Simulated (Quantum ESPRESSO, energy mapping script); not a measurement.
## MnPt: exchange couplings from total energies (strain in the xy plane -1 %)

How strongly do the moments of MnPt couple under PBE, QE, GBRV? The plan is to run several orders and fit a Heisenberg model.

Method: PBE; plane waves, collinear spin, no spin–orbit coupling, in Quantum ESPRESSO 7.5.

## Step 1: The structure

It takes space group P4/mmm (No. 123, tetragonal). The conventional cell has a = 2.802 Å, b = 2.802 Å, c = 3.660 Å, α = 90.00°, β = 90.00°, γ = 90.00°. Nearest to Mn lie 8 Pt at 2.70 Å and 4 Mn at 2.80 Å. Nearest to Pt lie 8 Mn at 2.70 Å and 4 Pt at 2.80 Å. Farther neighbours are not listed.

This cell differs from the given one by: strain in the xy plane -1 %. Atoms follow the cell and are not relaxed.

No correction acts on the open shell here, which makes this the cheap baseline. These runs use Quantum ESPRESSO.

## Step 2: Order 1: parallel, cell A of 4 atoms

The parallel order is the zero of energy for this cell and mesh.

The potential files are GBRV's for PBE; pw.x takes the functional from them.

Input file pw.in:

```
&control
  calculation = 'scf'
  prefix = 'pw'
  outdir = './tmp/'
  pseudo_dir = './pseudo/'
  verbosity = 'low'
/
&system
  ibrav = 0
  nat = 4
  ntyp = 2
  ecutwfc = 45
  ecutrho = 360
  nbnd = 52
  occupations = 'smearing'
  smearing = 'fd'
  degauss = 0.00734986
  nspin = 2
  starting_magnetization(1) = 0.2333
/
&electrons
  conv_thr = 1.0e-08
  electron_maxstep = 120
  mixing_beta = 0.3
  mixing_mode = 'plain'
/
ATOMIC_SPECIES
  Mn 54.9380 Mn.upf
  Pt 195.0840 Pt.upf
CELL_PARAMETERS angstrom
  -2.80170000 0.00000000 0.00000000
  0.00000000 2.80170000 3.66000000
  0.00000000 2.80170000 -3.66000000
ATOMIC_POSITIONS crystal
  Mn 0.00000000 0.00000000 0.00000000
  Mn 0.00000000 0.50000000 0.50000000
  Pt 0.50000000 0.50000000 0.00000000
  Pt 0.50000000 0.00000000 0.50000000
K_POINTS automatic
  12 8 8 0 0 0
```

Launch:

```sh
$ OMP_NUM_THREADS=1 mpirun -n 8 pw.x -nk 8 -in pw.in > pw.out
```

The log of the run:

```text
Program PWSCF v.7.5 starts
[...]
unit-cell volume          =     387.7492 (a.u.)^3
     number of atoms/cell      =            4
[...]
number of electrons       =        62.00
     number of Kohn-Sham states=           52
     kinetic-energy cutoff     =      45.0000  Ry
     charge density cutoff     =     360.0000  Ry
     scf convergence threshold =      1.0E-08
[...]
Exchange-correlation=  SLA  PW   PBX  PBC
[...]
atomic species   magnetization
[...]
8 Sym. Ops., with inversion, found
[...]
number of k points=   147  Fermi-Dirac smearing, width (Ry)=  0.0073
[...]
iteration #  1     ecut=    45.00 Ry     beta= 0.30
[...]
total energy              =    -843.19928750 Ry
     estimated scf accuracy    <       4.70640873 Ry
     total magnetization       =     4.76 Bohr mag/cell
     absolute magnetization    =     5.19 Bohr mag/cell
     iteration #  2     ecut=    45.00 Ry     beta= 0.30
[...]
total energy              =    -843.44774975 Ry
     estimated scf accuracy    <       1.78609308 Ry
     total magnetization       =     6.47 Bohr mag/cell
     absolute magnetization    =     6.53 Bohr mag/cell
     iteration #  3     ecut=    45.00 Ry     beta= 0.30
[...]
total energy              =    -843.65095824 Ry
     estimated scf accuracy    <       2.19629443 Ry
     total magnetization       =     5.62 Bohr mag/cell
     absolute magnetization    =     5.83 Bohr mag/cell
     iteration #  4     ecut=    45.00 Ry     beta= 0.30
[...]
total energy              =    -843.88718812 Ry
     estimated scf accuracy    <       0.05336260 Ry
     total magnetization       =     7.46 Bohr mag/cell
     absolute magnetization    =     7.55 Bohr mag/cell
     iteration #  5     ecut=    45.00 Ry     beta= 0.30
[...]
total energy              =    -843.89670198 Ry
     estimated scf accuracy    <       0.01921525 Ry
     total magnetization       =     7.51 Bohr mag/cell
     absolute magnetization    =     7.62 Bohr mag/cell
     iteration #  6     ecut=    45.00 Ry     beta= 0.30
[...]
total energy              =    -843.90171494 Ry
     estimated scf accuracy    <       0.00329264 Ry
     total magnetization       =     7.97 Bohr mag/cell
     absolute magnetization    =     8.14 Bohr mag/cell
     iteration #  7     ecut=    45.00 Ry     beta= 0.30
[...]
total energy              =    -843.90255178 Ry
     estimated scf accuracy    <       0.00346073 Ry
     total magnetization       =     8.00 Bohr mag/cell
     absolute magnetization    =     8.18 Bohr mag/cell
     iteration #  8     ecut=    45.00 Ry     beta= 0.30
[...]
total energy              =    -843.90308767 Ry
     estimated scf accuracy    <       0.00211878 Ry
     total magnetization       =     8.07 Bohr mag/cell
     absolute magnetization    =     8.25 Bohr mag/cell
     iteration #  9     ecut=    45.00 Ry     beta= 0.30
[...]
total energy              =    -843.90353168 Ry
     estimated scf accuracy    <       0.00017407 Ry
     total magnetization       =     8.18 Bohr mag/cell
     absolute magnetization    =     8.38 Bohr mag/cell
     iteration # 10     ecut=    45.00 Ry     beta= 0.30
[...]
total energy              =    -843.90355158 Ry
     estimated scf accuracy    <       0.00005974 Ry
     total magnetization       =     8.19 Bohr mag/cell
     absolute magnetization    =     8.39 Bohr mag/cell
     iteration # 11     ecut=    45.00 Ry     beta= 0.30
[...]
total energy              =    -843.90357248 Ry
     estimated scf accuracy    <       0.00000998 Ry
     total magnetization       =     8.21 Bohr mag/cell
     absolute magnetization    =     8.42 Bohr mag/cell
     iteration # 12     ecut=    45.00 Ry     beta= 0.30
[...]
total energy              =    -843.90357359 Ry
     estimated scf accuracy    <       0.00000506 Ry
     total magnetization       =     8.20 Bohr mag/cell
     absolute magnetization    =     8.41 Bohr mag/cell
     iteration # 13     ecut=    45.00 Ry     beta= 0.30
[...]
total energy              =    -843.90357502 Ry
     estimated scf accuracy    <       0.00000015 Ry
     total magnetization       =     8.21 Bohr mag/cell
     absolute magnetization    =     8.41 Bohr mag/cell
     iteration # 14     ecut=    45.00 Ry     beta= 0.30
[...]
total energy              =    -843.90357508 Ry
     estimated scf accuracy    <       0.00000005 Ry
     total magnetization       =     8.21 Bohr mag/cell
     absolute magnetization    =     8.41 Bohr mag/cell
     iteration # 15     ecut=    45.00 Ry     beta= 0.30
[...]
Magnetic moment per site  (integrated on atomic sphere of radius R)
     atom   1 (R=0.397)  charge= 13.6102  magn=  3.6711
     atom   2 (R=0.397)  charge= 13.6102  magn=  3.6711
     atom   3 (R=0.397)  charge= 13.8626  magn=  0.3543
     atom   4 (R=0.397)  charge= 13.8626  magn=  0.3543
     End of self-consistent calculation
     Number of k-points >= 100: set verbosity='high' to print the bands.
     the Fermi energy is    19.4299 ev
!    total energy              =    -843.90357512 Ry
     estimated scf accuracy    <          3.4E-09 Ry
     smearing contrib. (-TS)   =      -0.00716890 Ry
     internal energy E=F+TS    =    -843.89640622 Ry
     The total energy is F=E-TS. E is the sum of the following terms:
     one-electron contribution =    -231.98594291 Ry
     hartree contribution      =     159.92288681 Ry
     xc contribution           =    -167.31387994 Ry
     ewald contribution        =    -604.51947018 Ry
     total magnetization       =     8.20 Bohr mag/cell
     absolute magnetization    =     8.41 Bohr mag/cell
     convergence has been achieved in  15 iterations
=------------------------------------------------------------------------------=
   JOB DONE.
=------------------------------------------------------------------------------=
```

It took 96 s on 8 MPI ranks of Arm Neoverse V1, shared host; peak memory 1.2 GiB.

Spin moment in the sphere by atom:

| atom | spin moment in the sphere (μB) |
| --- | --- |
| Mn1 | 3.67 |
| Mn2 | 3.67 |
| Pt3 | 0.35 |
| Pt4 | 0.35 |

The run ends ferromagnetic.

## Step 3: Run 2 (compensated +−; cell A, 4 atoms)

This order reverses 2 of the 4 neighbours at 2.80 Å, 2 of the 2 neighbours at 3.66 Å and 4 of the 4 neighbours at 3.96 Å, counted for an average magnetic atom.

Changes to pw.in since step 2:

```diff
@@ -10,6 +10,6 @@
   nat = 4
-  ntyp = 2
+  ntyp = 3
   ecutwfc = 45
   ecutrho = 360
-  nbnd = 52
+  nbnd = 49
   occupations = 'smearing'
@@ -19,2 +19,3 @@
   starting_magnetization(1) = 0.2333
+  starting_magnetization(2) = -0.2333
 /
@@ -27,3 +28,4 @@
 ATOMIC_SPECIES
-  Mn 54.9380 Mn.upf
+  Mn1 54.9380 Mn.upf
+  Mn2 54.9380 Mn.upf
   Pt 195.0840 Pt.upf
@@ -34,4 +36,4 @@
 ATOMIC_POSITIONS crystal
-  Mn 0.00000000 0.00000000 0.00000000
-  Mn 0.00000000 0.50000000 0.50000000
+  Mn1 0.00000000 0.00000000 0.00000000
+  Mn2 0.00000000 0.50000000 0.50000000
   Pt 0.50000000 0.50000000 0.00000000
```

The log of the run:

```text
[banner, memory and clock lines left out]
Program PWSCF v.7.5 starts
[...]
unit-cell volume          =     387.7492 (a.u.)^3
     number of atoms/cell      =            4
[...]
number of electrons       =        62.00
     number of Kohn-Sham states=           49
     kinetic-energy cutoff     =      45.0000  Ry
     charge density cutoff     =     360.0000  Ry
     scf convergence threshold =      1.0E-08
[...]
Exchange-correlation=  SLA  PW   PBX  PBC
[...]
atomic species   magnetization
[...]
8 Sym. Ops., with inversion, found
[...]
number of k points=   147  Fermi-Dirac smearing, width (Ry)=  0.0073
[...]
iteration #  1     ecut=    45.00 Ry     beta= 0.30
[...]
total energy              =    -843.24237470 Ry
     estimated scf accuracy    <       4.63812109 Ry
     total magnetization       =    -0.00 Bohr mag/cell
     absolute magnetization    =     5.31 Bohr mag/cell
     iteration #  2     ecut=    45.00 Ry     beta= 0.30
[...]
total energy              =    -843.48616461 Ry
     estimated scf accuracy    <       1.66453970 Ry
     total magnetization       =     0.00 Bohr mag/cell
     absolute magnetization    =     6.47 Bohr mag/cell
     iteration #  3     ecut=    45.00 Ry     beta= 0.30
[...]
total energy              =    -843.65862216 Ry
     estimated scf accuracy    <       2.25360144 Ry
     total magnetization       =     0.00 Bohr mag/cell
     absolute magnetization    =     5.73 Bohr mag/cell
[...]
total energy              =    -843.91219736 Ry
[...]
iteration # 13     ecut=    45.00 Ry     beta= 0.30
[...]
total energy              =    -843.91219754 Ry
     estimated scf accuracy    <       0.00000002 Ry
     total magnetization       =    -0.00 Bohr mag/cell
     absolute magnetization    =     7.71 Bohr mag/cell
     iteration # 14     ecut=    45.00 Ry     beta= 0.30
[...]
Magnetic moment per site  (integrated on atomic sphere of radius R)
     atom   1 (R=0.397)  charge= 13.6060  magn=  3.6276
     atom   2 (R=0.397)  charge= 13.6060  magn= -3.6276
     atom   3 (R=0.397)  charge= 13.8598  magn= -0.0000
     atom   4 (R=0.397)  charge= 13.8598  magn= -0.0000
     End of self-consistent calculation
     Number of k-points >= 100: set verbosity='high' to print the bands.
     the Fermi energy is    19.6228 ev
!    total energy              =    -843.91219756 Ry
     estimated scf accuracy    <          4.8E-09 Ry
     smearing contrib. (-TS)   =      -0.00709667 Ry
     internal energy E=F+TS    =    -843.90510089 Ry
     The total energy is F=E-TS. E is the sum of the following terms:
     one-electron contribution =    -231.82453367 Ry
     hartree contribution      =     159.69556351 Ry
     xc contribution           =    -167.25666054 Ry
     ewald contribution        =    -604.51947018 Ry
     total magnetization       =    -0.00 Bohr mag/cell
     absolute magnetization    =     7.71 Bohr mag/cell
     convergence has been achieved in  14 iterations
```

It took 85 s on 8 MPI ranks; peak memory 1.2 GiB.

Spin moment in the sphere by atom:

| atom | spin moment in the sphere (μB) |
| --- | --- |
| Mn1 | 3.63 |
| Mn2 | -3.63 |
| Pt3 | 0.00 |
| Pt4 | 0.00 |

The run ends antiferromagnetic, 58.90 meV a magnetic atom below the parallel order of its cell (energies taken at zero occupation width, not the printed F).

## Step 4: Parallel start in cell B (4 atoms)

The parallel order again, as the reference for this cell.

This run holds the same structure in another cell (b 4.609 → 2.802 Å, c 4.609 → 7.320 Å, α 105.1 → 90.0°).

Input file pw.in:

```
&control
  calculation = 'scf'
  prefix = 'pw'
  outdir = './tmp/'
  pseudo_dir = './pseudo/'
  verbosity = 'low'
/
&system
  ibrav = 0
  nat = 4
  ntyp = 2
  ecutwfc = 45
  ecutrho = 360
  nbnd = 52
  occupations = 'smearing'
  smearing = 'fd'
  degauss = 0.00734986
  nspin = 2
  starting_magnetization(1) = 0.2333
/
&electrons
  conv_thr = 1.0e-08
  electron_maxstep = 120
  mixing_beta = 0.3
  mixing_mode = 'plain'
/
ATOMIC_SPECIES
  Mn 54.9380 Mn.upf
  Pt 195.0840 Pt.upf
CELL_PARAMETERS angstrom
  2.80170000 0.00000000 0.00000000
  0.00000000 2.80170000 0.00000000
  0.00000000 0.00000000 7.32000000
ATOMIC_POSITIONS crystal
  Mn 0.00000000 0.00000000 0.00000000
  Mn 0.00000000 0.00000000 0.50000000
  Pt 0.50000000 0.50000000 0.25000000
  Pt 0.50000000 0.50000000 0.75000000
K_POINTS automatic
  12 12 5 0 0 0
```

The log of the run:

```text
[banner, memory and clock lines left out]
Program PWSCF v.7.5 starts
[...]
unit-cell volume          =     387.7492 (a.u.)^3
     number of atoms/cell      =            4
[...]
number of electrons       =        62.00
     number of Kohn-Sham states=           52
     kinetic-energy cutoff     =      45.0000  Ry
     charge density cutoff     =     360.0000  Ry
[...]
internal energy E=F+TS    =    -843.89702119 Ry
     The total energy is F=E-TS. E is the sum of the following terms:
     one-electron contribution =    -231.98786456 Ry
     hartree contribution      =     159.92813931 Ry
     xc contribution           =    -167.31782575 Ry
     ewald contribution        =    -604.51947018 Ry
     total magnetization       =     8.24 Bohr mag/cell
     absolute magnetization    =     8.44 Bohr mag/cell
     convergence has been achieved in  15 iterations
[key lines of the parts left out:]
!    total energy              =    -843.90382122 Ry
the Fermi energy is    19.4304 ev
```

Run time: 53 s. Hardware: 8 MPI ranks; peak memory 0.99 GiB; 7.1 min of CPU time.

The run ends ferromagnetic. For each magnetic atom its energy differs from the parallel run of the first cell by -2.93 meV, an error that one common reference would have brought in.

## Step 5: Order 4: compensated +−, cell B of 4 atoms

This order reverses 0 of the 4 neighbours at 2.80 Å, 2 of the 2 neighbours at 3.66 Å and 0 of the 4 neighbours at 3.96 Å, counted for an average magnetic atom.

Changes to pw.in since step 4:

```diff
@@ -10,6 +10,6 @@
   nat = 4
-  ntyp = 2
+  ntyp = 3
   ecutwfc = 45
   ecutrho = 360
-  nbnd = 52
+  nbnd = 49
   occupations = 'smearing'
@@ -19,2 +19,3 @@
   starting_magnetization(1) = 0.2333
+  starting_magnetization(2) = -0.2333
 /
@@ -27,3 +28,4 @@
 ATOMIC_SPECIES
-  Mn 54.9380 Mn.upf
+  Mn1 54.9380 Mn.upf
+  Mn2 54.9380 Mn.upf
   Pt 195.0840 Pt.upf
@@ -34,4 +36,4 @@
 ATOMIC_POSITIONS crystal
-  Mn 0.00000000 0.00000000 0.00000000
-  Mn 0.00000000 0.00000000 0.50000000
+  Mn1 0.00000000 0.00000000 0.00000000
+  Mn2 0.00000000 0.00000000 0.50000000
   Pt 0.50000000 0.50000000 0.25000000
```

The log of the run:

```text
[banner, memory and clock lines left out]
Program PWSCF v.7.5 starts
[...]
unit-cell volume          =     387.7492 (a.u.)^3
     number of atoms/cell      =            4
[...]
number of electrons       =        62.00
     number of Kohn-Sham states=           49
     kinetic-energy cutoff     =      45.0000  Ry
     charge density cutoff     =     360.0000  Ry
[...]
internal energy E=F+TS    =    -843.90773064 Ry
     The total energy is F=E-TS. E is the sum of the following terms:
     one-electron contribution =    -231.97190637 Ry
     hartree contribution      =     159.88792458 Ry
     xc contribution           =    -167.30427868 Ry
     ewald contribution        =    -604.51947018 Ry
     total magnetization       =     0.00 Bohr mag/cell
     absolute magnetization    =     8.01 Bohr mag/cell
     convergence has been achieved in  15 iterations
[key lines of the parts left out:]
!    total energy              =    -843.91424785 Ry
the Fermi energy is    19.5293 ev
```

Elapsed: 52 s, on 8 MPI ranks; peak memory 0.98 GiB; 6.8 min of CPU time.

The run ends antiferromagnetic, 71.89 meV a magnetic atom below the parallel order of its cell (energies taken at zero occupation width, not the printed F).

## Step 6: Parallel start in cell C (4 atoms)

A new cell needs its own zero of energy.

This run holds the same structure in another cell (a 2.802 → 3.660 Å, b 2.802 → 3.962 Å, c 7.320 → 3.962 Å).

Input file pw.in:

```
&control
  calculation = 'scf'
  prefix = 'pw'
  outdir = './tmp/'
  pseudo_dir = './pseudo/'
  verbosity = 'low'
/
&system
  ibrav = 0
  nat = 4
  ntyp = 2
  ecutwfc = 45
  ecutrho = 360
  nbnd = 52
  occupations = 'smearing'
  smearing = 'fd'
  degauss = 0.00734986
  nspin = 2
  starting_magnetization(1) = 0.2333
/
&electrons
  conv_thr = 1.0e-08
  electron_maxstep = 120
  mixing_beta = 0.3
  mixing_mode = 'plain'
/
ATOMIC_SPECIES
  Mn 54.9380 Mn.upf
  Pt 195.0840 Pt.upf
CELL_PARAMETERS angstrom
  0.00000000 0.00000000 -3.66000000
  2.80170000 2.80170000 0.00000000
  2.80170000 -2.80170000 0.00000000
ATOMIC_POSITIONS crystal
  Mn 0.00000000 0.00000000 0.00000000
  Mn 0.00000000 0.50000000 0.50000000
  Pt 0.50000000 0.50000000 0.00000000
  Pt 0.50000000 0.00000000 0.50000000
K_POINTS automatic
  9 8 8 0 0 0
```

The log of the run:

```text
[banner, memory and clock lines left out]
Program PWSCF v.7.5 starts
[...]
unit-cell volume          =     387.7492 (a.u.)^3
     number of atoms/cell      =            4
[...]
number of electrons       =        62.00
     number of Kohn-Sham states=           52
     kinetic-energy cutoff     =      45.0000  Ry
     charge density cutoff     =     360.0000  Ry
[...]
internal energy E=F+TS    =    -843.89561417 Ry
     The total energy is F=E-TS. E is the sum of the following terms:
     one-electron contribution =    -231.99205254 Ry
     hartree contribution      =     159.92695673 Ry
     xc contribution           =    -167.31104817 Ry
     ewald contribution        =    -604.51947018 Ry
     total magnetization       =     8.18 Bohr mag/cell
     absolute magnetization    =     8.38 Bohr mag/cell
     convergence has been achieved in  15 iterations
[key lines of the parts left out:]
!    total energy              =    -843.90325341 Ry
the Fermi energy is    19.4389 ev
```

The job ended after 41 s (8 MPI ranks; peak memory 0.95 GiB; 5.5 min of CPU time).

The run ends ferromagnetic. For each magnetic atom its energy differs from the parallel run of the first cell by 3.79 meV, an error that one common reference would have brought in.

## Step 7: Run 6 (compensated +−; cell C, 4 atoms)

This order reverses 4 of the 4 neighbours at 2.80 Å, 0 of the 2 neighbours at 3.66 Å and 0 of the 4 neighbours at 3.96 Å, counted for an average magnetic atom.

Changes to pw.in since step 6:

```diff
@@ -10,6 +10,6 @@
   nat = 4
-  ntyp = 2
+  ntyp = 3
   ecutwfc = 45
   ecutrho = 360
-  nbnd = 52
+  nbnd = 49
   occupations = 'smearing'
@@ -19,2 +19,3 @@
   starting_magnetization(1) = 0.2333
+  starting_magnetization(2) = -0.2333
 /
@@ -27,3 +28,4 @@
 ATOMIC_SPECIES
-  Mn 54.9380 Mn.upf
+  Mn1 54.9380 Mn.upf
+  Mn2 54.9380 Mn.upf
   Pt 195.0840 Pt.upf
@@ -34,4 +36,4 @@
 ATOMIC_POSITIONS crystal
-  Mn 0.00000000 0.00000000 0.00000000
-  Mn 0.00000000 0.50000000 0.50000000
+  Mn1 0.00000000 0.00000000 0.00000000
+  Mn2 0.00000000 0.50000000 0.50000000
   Pt 0.50000000 0.50000000 0.00000000
```

The log of the run:

```text
[banner, memory and clock lines left out]
Program PWSCF v.7.5 starts
[...]
unit-cell volume          =     387.7492 (a.u.)^3
     number of atoms/cell      =            4
[...]
number of electrons       =        62.00
     number of Kohn-Sham states=           49
     kinetic-energy cutoff     =      45.0000  Ry
     charge density cutoff     =     360.0000  Ry
[...]
internal energy E=F+TS    =    -843.95341805 Ry
     The total energy is F=E-TS. E is the sum of the following terms:
     one-electron contribution =    -231.70146890 Ry
     hartree contribution      =     159.50633691 Ry
     xc contribution           =    -167.23881587 Ry
     ewald contribution        =    -604.51947018 Ry
     total magnetization       =    -0.00 Bohr mag/cell
     absolute magnetization    =     7.77 Bohr mag/cell
     convergence has been achieved in  13 iterations
[key lines of the parts left out:]
!    total energy              =    -843.95560664 Ry
the Fermi energy is    19.8636 ev
```

The job ended after 35 s (8 MPI ranks; peak memory 0.97 GiB).

The run ends antiferromagnetic, 374.69 meV a magnetic atom below the parallel order of its cell (energies taken at zero occupation width, not the printed F).

[end of part 1 of 2]

[Logs and program files are shortened in this print: banners, set-up blocks, solver, clock and traceback lines can be left out without a mark of their own.]

[Logs are printed without paths, hosts, clocks, repeated set-up lines and the standing remarks that a program may print on its own settings, such as how far it seeks lower states.]

[Hosts, paths, dates, database ids (printed as entryN), source tags and the programs' standing remarks are cut or masked in the printed files.]

[Where a cell is said to come from a database of computed structures, the database is the Materials Project.]
